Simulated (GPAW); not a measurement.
**Cost against accuracy in the optics of ZnS**

Aim: to see which settings the spectrum of ZnS depends on, and what each costs. The cell comes from an older database entry, whose edges can differ from later determinations, mostly by under a per cent.

Method: DFT, PBE, plane-wave PAW (GPAW data sets), scalar-relativistic, RPA, optical limit, in GPAW 26.7.0.

Most raw output is cut from this account.

The database entry behind the starting cell differs from later determinations by our own check (about 0.1 % short), so it need not match the best structure at ambient conditions.

### 1. The starting structure

Symmetry: F-43m, No. 216, cubic system. Conventional cell: a = 5.404 Å, b = 5.404 Å, c = 5.404 Å, α = 90.00°, β = 90.00°, γ = 90.00°. Zn has 4 S at 2.34 Å nearest. Nearest to S lie 4 Zn at 2.34 Å. Farther neighbours and most contacts between anions are not listed.

Coordinates:

```xyz
2
Lattice="0.0000 2.7020 2.7020 2.7020 0.0000 2.7020 2.7020 2.7020 0.0000" Properties=species:S:1:pos:R:3 pbc="T T T"
Zn    4.0530    4.0530    4.0530
S     0.0000    0.0000    0.0000
```

### 2. Dielectric function, RPA

Transitions between filled and empty bands, summed over the zone, give the optical response, so mesh, band count and broadening shape it.

The induced potential is part of this response.

Input file df.py:

```python
from gpaw.response.df import DielectricFunction

df = DielectricFunction('full.gpw', frequencies={'type': 'nonlinear', 'domega0': 0.03, 'omega2': 8},
                        ecut=50,
                        eta=0.15,
                        nbands=30,
                        txt='df.txt')
for direction in ['x']:
    df.get_dielectric_function(xc='RPA', direction=direction, filename=f'df_{direction}.csv')
```

The run is started by

```bash
$ OMP_NUM_THREADS=1 python df.py
```

Wall time 4.9 s (1 thread of Intel Xeon Platinum 8375C at 2.90GHz (Ice Lake), shared host); peak memory 0.23 GiB.

Numbers from this step:

| Quantity | Value |
| --- | --- |
| electronic dielectric constant ε∞, mean over x, y and z (by symmetry where fewer were run) | 5.633 |
| main peak of Im epsilon, first axis | 5.948 eV |

The Im ε, E ∥ x has structure finer than the step of the table below, so its rows give means over 0.5 eV, whole bins alone (the curve runs from 0 to 14.0 eV). Peaks (eV: height): 4.70: 6.62, 5.97: 10.0, 7.97: 6.30.

Values under the direct gap are tails of Lorentzian lines. Im ε, E ∥ x against photon energy; means over each step:

photon energy (eV), Im ε, E ∥ x and a bar:
```
      0.5        0.0 
      1.0        0.1 
      1.5        0.1 
      2.0        0.4 #
      2.5        0.9 ###
      3.0        1.4 ####
      3.5        2.1 #######
      4.0        3.9 #############
      4.5        5.3 #################
      5.0        5.3 #################
      5.5        6.8 ######################
      6.0        9.3 ##############################
      6.5        8.8 ############################
      7.0        4.9 ################
      7.5        5.4 #################
      8.0        5.8 ###################
      8.5        4.6 ###############
      9.0        3.7 ############
      9.5        3.1 ##########
     10.0        2.3 #######
     10.5        2.4 ########
     11.0        2.1 #######
     11.5        1.7 #####
     12.0        1.6 #####
     12.5        1.5 #####
     13.0        1.4 ####
     13.5        1.1 ###
```

### 3. Scissors of 0.4 eV

A scissors shift moves all empty bands up rigidly, as a cheap stand-in for the quasiparticle correction.

Changes to df.py since step 2:

```diff
@@ -6,2 +6,3 @@
                         nbands=30,
+                        eshift=0.4,
                         txt='df.txt')
```

The run is started by

```bash
$ OMP_NUM_THREADS=1 python df.py
```

Elapsed: 4.9 s, on 1 thread; peak memory 0.23 GiB.

This step gave:

* electronic dielectric constant ε∞, mean over x, y and z (by symmetry where fewer were run): 5.342
* main peak of Im epsilon, first axis: 6.346 eV

The runs together. The Im ε by photon energy; read off at these points:

| photon energy (eV) | base run | scissors of 0.4 eV |
| --- | --- | --- |
| 0.000 | 0 | 0 |
| 0.250 | 0.0127 | 0.00970 |
| 0.500 | 0.0262 | 0.0198 |
| 0.750 | 0.0412 | 0.0307 |
| 1.000 | 0.0592 | 0.0430 |
| 1.250 | 0.0827 | 0.0576 |
| 1.500 | 0.118 | 0.0763 |
| 1.750 | 0.193 | 0.103 |
| 2.000 | 0.471 | 0.147 |
| 2.250 | 0.516 | 0.263 |
| 2.500 | 0.713 | 0.641 |
| 2.750 | 1.63 | 0.502 |
| 3.000 | 1.28 | 1.13 |
| 3.250 | 1.68 | 1.31 |
| 3.500 | 2.00 | 1.45 |
| 3.750 | 2.51 | 1.81 |
| 4.000 | 4.58 | 2.31 |
| 4.068 | 4.71 | 2.36 |
| 4.250 | 3.82 | 3.20 |
| 4.500 | 5.45 | 4.62 |
| 4.700 | 6.62 | 3.79 |
| 4.750 | 6.44 | 4.03 |
| 5.000 | 5.01 | 6.42 |
| 5.250 | 4.97 | 5.59 |
| 5.500 | 6.99 | 5.07 |
| 5.750 | 8.22 | 5.79 |
| 5.969 | 10.0 | 7.36 |
| 6.000 | 9.83 | 7.52 |
| 6.250 | 9.30 | 9.30 |
| 6.334 | 9.69 | 10.1 |
| 6.500 | 9.49 | 9.22 |
| 6.750 | 6.24 | 9.75 |
| 7.000 | 4.61 | 8.28 |
| 7.250 | 4.43 | 5.43 |
| 7.500 | 5.73 | 4.42 |
| 7.750 | 5.53 | 4.87 |
| 7.966 | 6.30 | 5.86 |
| 8.000 | 6.29 | 5.81 |
| 8.250 | 5.02 | 5.79 |
| 8.500 | 4.54 | 5.83 |
| 8.750 | 4.49 | 4.97 |
| 9.000 | 3.45 | 4.35 |
| 9.250 | 3.31 | 4.27 |
| 9.500 | 3.24 | 3.37 |
| 9.750 | 2.56 | 3.41 |
| 10.000 | 2.33 | 2.92 |
| 10.250 | 2.22 | 2.45 |
| 10.500 | 2.46 | 2.24 |
| 10.750 | 2.40 | 2.28 |
| 11.000 | 2.14 | 2.52 |
| 11.250 | 1.86 | 2.28 |
| 11.500 | 1.76 | 2.09 |
| 11.750 | 1.54 | 1.76 |
| 12.000 | 1.63 | 1.71 |
| 12.250 | 1.72 | 1.55 |
| 12.500 | 1.51 | 1.66 |
| 12.750 | 1.35 | 1.72 |
| 13.000 | 1.34 | 1.40 |
| 13.250 | 1.34 | 1.43 |
| 13.500 | 0.997 | 1.31 |
| 13.750 | 0.993 | 1.21 |

ε∞ goes from 5.63 to 5.34 and the main peak goes from 5.95 to 6.35 eV, at about the same cost.

### 4. Scissors of 0.8 eV

Changes to df.py since step 3:

```diff
@@ -6,3 +6,3 @@
                         nbands=30,
-                        eshift=0.4,
+                        eshift=0.8,
                         txt='df.txt')
```

The run is started by

```bash
$ OMP_NUM_THREADS=1 python df.py
```

It took 4.8 s on 1 thread; peak memory 0.23 GiB.

This step gave:

| Property | Result |
| --- | --- |
| electronic dielectric constant ε∞, mean over x, y and z (by symmetry where fewer were run) | 5.091 |
| main peak of Im epsilon, first axis | 6.751 eV |

The Im ε has structure finer than the step of the table below, so its rows give means over 0.25 eV, whole bins alone (the curve runs from 0 to 14.0 eV). Peaks (eV: height): base run 4.700: 6.62, 5.969: 10.0, 7.966: 6.30; scissors of 0.8 eV 5.466: 6.63, 6.765: 10.1, 8.767: 6.33.

The runs together. The Im ε by photon energy; means over each step:

| photon energy (eV) | base run | scissors of 0.8 eV |
| --- | --- | --- |
| 0.25 | 0.0128 | 0.00765 |
| 0.50 | 0.0263 | 0.0155 |
| 0.75 | 0.0413 | 0.0239 |
| 1.00 | 0.0594 | 0.0331 |
| 1.25 | 0.0832 | 0.0434 |
| 1.50 | 0.120 | 0.0557 |
| 1.75 | 0.199 | 0.0711 |
| 2.00 | 0.471 | 0.0918 |
| 2.25 | 0.540 | 0.123 |
| 2.50 | 0.772 | 0.187 |
| 2.75 | 1.48 | 0.408 |
| 3.00 | 1.31 | 0.574 |
| 3.25 | 1.66 | 0.658 |
| 3.50 | 2.03 | 1.44 |
| 3.75 | 2.66 | 1.29 |
| 4.00 | 4.35 | 1.59 |
| 4.25 | 4.03 | 1.94 |
| 4.50 | 5.43 | 2.49 |
| 4.75 | 6.23 | 4.08 |
| 5.00 | 5.09 | 4.16 |
| 5.25 | 5.19 | 4.97 |
| 5.50 | 6.93 | 6.40 |
| 5.75 | 8.38 | 5.22 |
| 6.00 | 9.67 | 5.05 |
| 6.25 | 9.36 | 6.62 |
| 6.50 | 9.22 | 8.05 |
| 6.75 | 6.37 | 9.68 |
| 7.00 | 4.68 | 9.29 |
| 7.25 | 4.53 | 9.55 |
| 7.50 | 5.60 | 6.93 |
| 7.75 | 5.64 | 4.91 |
| 8.00 | 6.08 | 4.47 |
| 8.25 | 5.12 | 5.41 |
| 8.50 | 4.58 | 5.66 |
| 8.75 | 4.38 | 6.10 |
| 9.00 | 3.56 | 5.32 |
| 9.25 | 3.34 | 4.72 |
| 9.50 | 3.20 | 4.44 |
| 9.75 | 2.59 | 3.77 |
| 10.00 | 2.32 | 3.37 |
| 10.25 | 2.23 | 3.32 |
| 10.50 | 2.44 | 2.70 |
| 10.75 | 2.39 | 2.39 |
| 11.00 | 2.14 | 2.25 |
| 11.25 | 1.88 | 2.40 |
| 11.50 | 1.74 | 2.46 |
| 11.75 | 1.56 | 2.20 |
| 12.00 | 1.62 | 1.96 |
| 12.25 | 1.70 | 1.77 |
| 12.50 | 1.52 | 1.62 |
| 12.75 | 1.37 | 1.61 |
| 13.00 | 1.35 | 1.70 |
| 13.25 | 1.29 | 1.60 |
| 13.50 | 1.03 | 1.39 |
| 13.75 | 1.01 | 1.39 |

ε∞ goes from 5.63 to 5.09 and the main peak goes from 5.95 to 6.75 eV, at about the same cost.

### 5. Scissors of 1.2 eV

The gap is opened by hand; the transitions move up and the static response falls.

Changes to df.py since step 4:

```diff
@@ -6,3 +6,3 @@
                         nbands=30,
-                        eshift=0.8,
+                        eshift=1.2,
                         txt='df.txt')
```

The run is started by

```bash
$ OMP_NUM_THREADS=1 python df.py
```

Run time: 4.9 s. Hardware: 1 thread; peak memory 0.23 GiB.

Numbers from this step:

| Item | Value |
| --- | --- |
| electronic dielectric constant ε∞, mean over x, y and z (by symmetry where fewer were run) | 4.871 |
| main peak of Im epsilon, first axis | 7.151 eV |

The Im ε has structure finer than the step of the table below, so its rows give means over 0.5 eV, whole bins alone (the curve runs from 0 to 14.0 eV). Peaks (eV: height): base run 4.70: 6.62, 5.97: 10.0, 7.97: 6.30; scissors of 1.2 eV 5.87: 6.64, 7.15: 10.1, 9.22: 6.35.

The runs together. The Im ε by photon energy; means over each step:

| photon energy (eV) | base run | scissors of 1.2 eV |
| --- | --- | --- |
| 0.5 | 0.0264 | 0.0125 |
| 1.0 | 0.0601 | 0.0263 |
| 1.5 | 0.125 | 0.0433 |
| 2.0 | 0.438 | 0.0669 |
| 2.5 | 0.891 | 0.109 |
| 3.0 | 1.40 | 0.278 |
| 3.5 | 2.06 | 0.603 |
| 4.0 | 3.95 | 1.35 |
| 4.5 | 5.33 | 1.73 |
| 5.0 | 5.26 | 3.16 |
| 5.5 | 6.81 | 4.50 |
| 6.0 | 9.34 | 5.86 |
| 6.5 | 8.75 | 5.73 |
| 7.0 | 4.87 | 8.77 |
| 7.5 | 5.37 | 9.46 |
| 8.0 | 5.77 | 6.16 |
| 8.5 | 4.64 | 4.88 |
| 9.0 | 3.70 | 5.88 |
| 9.5 | 3.11 | 5.12 |
| 10.0 | 2.34 | 4.17 |
| 10.5 | 2.40 | 3.37 |
| 11.0 | 2.14 | 2.59 |
| 11.5 | 1.72 | 2.32 |
| 12.0 | 1.62 | 2.36 |
| 12.5 | 1.53 | 1.89 |
| 13.0 | 1.36 | 1.62 |
| 13.5 | 1.07 | 1.67 |

ε∞ goes from 5.63 to 4.87 and the main peak goes from 5.95 to 7.15 eV, at about the same cost.

### 6. Scissors of 1.6 eV

Changes to df.py since step 5:

```diff
@@ -6,3 +6,3 @@
                         nbands=30,
-                        eshift=1.2,
+                        eshift=1.6,
                         txt='df.txt')
```

The run is started by

```bash
$ OMP_NUM_THREADS=1 python df.py
```

Elapsed: 4.8 s, on 1 thread; peak memory 0.23 GiB.

This step gave:

* electronic dielectric constant ε∞, mean over x, y and z (by symmetry where fewer were run): 4.676
* main peak of Im epsilon, first axis: 7.551 eV

The Im ε has structure finer than the step of the table below, so its rows give means over 0.5 eV, whole bins alone (the curve runs from 0 to 14.0 eV). Peaks (eV: height): base run 4.70: 6.62, 5.97: 10.0, 7.97: 6.30; scissors of 1.6 eV 6.28: 6.66, 7.55: 10.1, 9.62: 6.36.

The runs together. The Im ε by photon energy; means over each step:

| photon energy (eV) | base run | scissors of 1.6 eV |
| --- | --- | --- |
| 0.5 | 0.0264 | 0.0103 |
| 1.0 | 0.0601 | 0.0214 |
| 1.5 | 0.125 | 0.0345 |
| 2.0 | 0.438 | 0.0515 |
| 2.5 | 0.891 | 0.0767 |
| 3.0 | 1.40 | 0.126 |
| 3.5 | 2.06 | 0.375 |
| 4.0 | 3.95 | 0.708 |
| 4.5 | 5.33 | 1.41 |
| 5.0 | 5.26 | 1.90 |
| 5.5 | 6.81 | 3.62 |
| 6.0 | 9.34 | 4.86 |
| 6.5 | 8.75 | 5.60 |
| 7.0 | 4.87 | 6.23 |
| 7.5 | 5.37 | 9.13 |
| 8.0 | 5.77 | 9.27 |
| 8.5 | 4.64 | 5.40 |
| 9.0 | 3.70 | 5.15 |
| 9.5 | 3.11 | 5.91 |
| 10.0 | 2.34 | 4.84 |
| 10.5 | 2.40 | 3.98 |
| 11.0 | 2.14 | 3.30 |
| 11.5 | 1.72 | 2.47 |
| 12.0 | 1.62 | 2.38 |
| 12.5 | 1.53 | 2.28 |
| 13.0 | 1.36 | 1.83 |
| 13.5 | 1.07 | 1.62 |

ε∞ goes from 5.63 to 4.68 and the main peak goes from 5.95 to 7.55 eV, at about the same cost.

### 7. Scissors of 2 eV

Changes to df.py since step 6:

```diff
@@ -6,3 +6,3 @@
                         nbands=30,
-                        eshift=1.6,
+                        eshift=2.0,
                         txt='df.txt')
```

The run is started by

```bash
$ OMP_NUM_THREADS=1 python df.py
```

Wall time 4.8 s (1 thread); peak memory 0.23 GiB.

Read-outs, printed or worked out from the files:

* electronic dielectric constant ε∞, mean over x, y and z (by symmetry where fewer were run): 4.502
* main peak of Im epsilon, first axis: 7.952 eV

The Im ε has structure finer than the step of the table below, so its rows give means over 0.5 eV, whole bins alone (the curve runs from 0 to 14.0 eV). Peaks (eV: height): base run 4.70: 6.62, 5.97: 10.0, 7.97: 6.30; scissors of 2 eV 6.66: 6.62, 7.97: 10.1, 10.03: 6.34.

The runs together. Im ε against photon energy; means over each step:

| photon energy (eV) | base run | scissors of 2 eV |
| --- | --- | --- |
| 0.5 | 0.0264 | 0.00858 |
| 1.0 | 0.0601 | 0.0178 |
| 1.5 | 0.125 | 0.0283 |
| 2.0 | 0.438 | 0.0413 |
| 2.5 | 0.891 | 0.0589 |
| 3.0 | 1.40 | 0.0863 |
| 3.5 | 2.06 | 0.146 |
| 4.0 | 3.95 | 0.457 |
| 4.5 | 5.33 | 0.906 |
| 5.0 | 5.26 | 1.41 |
| 5.5 | 6.81 | 2.07 |
| 6.0 | 9.34 | 3.96 |
| 6.5 | 8.75 | 5.35 |
| 7.0 | 4.87 | 5.29 |
| 7.5 | 5.37 | 6.85 |
| 8.0 | 5.77 | 9.38 |
| 8.5 | 4.64 | 8.79 |
| 9.0 | 3.70 | 4.92 |
| 9.5 | 3.11 | 5.40 |
| 10.0 | 2.34 | 5.83 |
| 10.5 | 2.40 | 4.70 |
| 11.0 | 2.14 | 3.77 |
| 11.5 | 1.72 | 3.17 |
| 12.0 | 1.62 | 2.38 |
| 12.5 | 1.53 | 2.44 |
| 13.0 | 1.36 | 2.19 |
| 13.5 | 1.07 | 1.76 |

ε∞ goes from 5.63 to 4.50 and the main peak goes from 5.95 to 7.95 eV, at about the same cost.

### 8. Runs side by side

Times are for 1 thread of Intel Xeon Platinum 8375C at 2.90GHz (Ice Lake), shared host. Results by setting:

| no. | run | electronic dielectric constant ε∞, mean over x, y and z (by symmetry where fewer were run) | main peak of Im epsilon, first axis (eV) | time | memory (GiB) |
| --- | --- | --- | --- | --- | --- |
| 1 | dielectric function, RPA | 5.633 | 5.948 | 4.9 s | 0.23 |
| 2 | scissors of 0.4 eV | 5.342 | 6.346 | 4.9 s | 0.23 |
| 3 | scissors of 0.8 eV | 5.091 | 6.751 | 4.8 s | 0.23 |
| 4 | scissors of 1.2 eV | 4.871 | 7.151 | 4.9 s | 0.23 |
| 5 | scissors of 1.6 eV | 4.676 | 7.551 | 4.8 s | 0.23 |
| 6 | scissors of 2 eV | 4.502 | 7.952 | 4.8 s | 0.23 |

### 9. What came out

```yaml
electronic_dielectric_constant_eps_infinity_mean_over_x_y_and_z_by_symmetry_where_fewer_were_run_rpa: 5.63
main_peak_of_im_epsilon_first_axis: 5.95 eV
```

In words: ε∞ moves most in “scissors of 2 eV” (-20 %), “scissors of 1.6 eV” (-17 %) and “scissors of 1.2 eV” (-14 %). Local fields change the static value along x from 6.27 to 5.63 (-10 %). Across the runs of step 8 the electronic dielectric constant ε∞, mean over x, y and z (by symmetry where fewer were run) runs from 4.50 (scissors of 2 eV) to 5.63 (dielectric function, RPA). Excitons and phonon-assisted transitions are missing; PBE gaps are as a rule too small, which pulls the onset down and ε∞ up. The sum runs over mesh points, so small or evenly spaced maxima can still be ripples of the mesh. In this version of GPAW the matrix elements of the optical limit are incomplete, which can lower ε − 1 by up to a tenth where first-row anions or d states rule, and shift it by more in d metals.

[Machine, clock and banner lines and Python warnings are left out of the logs.]

[Logs are printed without paths, hosts, clocks, repeated set-up lines and the standing remarks that a program may print on its own settings, such as how far it seeks lower states.]

[Hosts, paths, dates, database ids (printed as entryN), source tags and the programs' standing remarks are cut or masked in the printed files.]
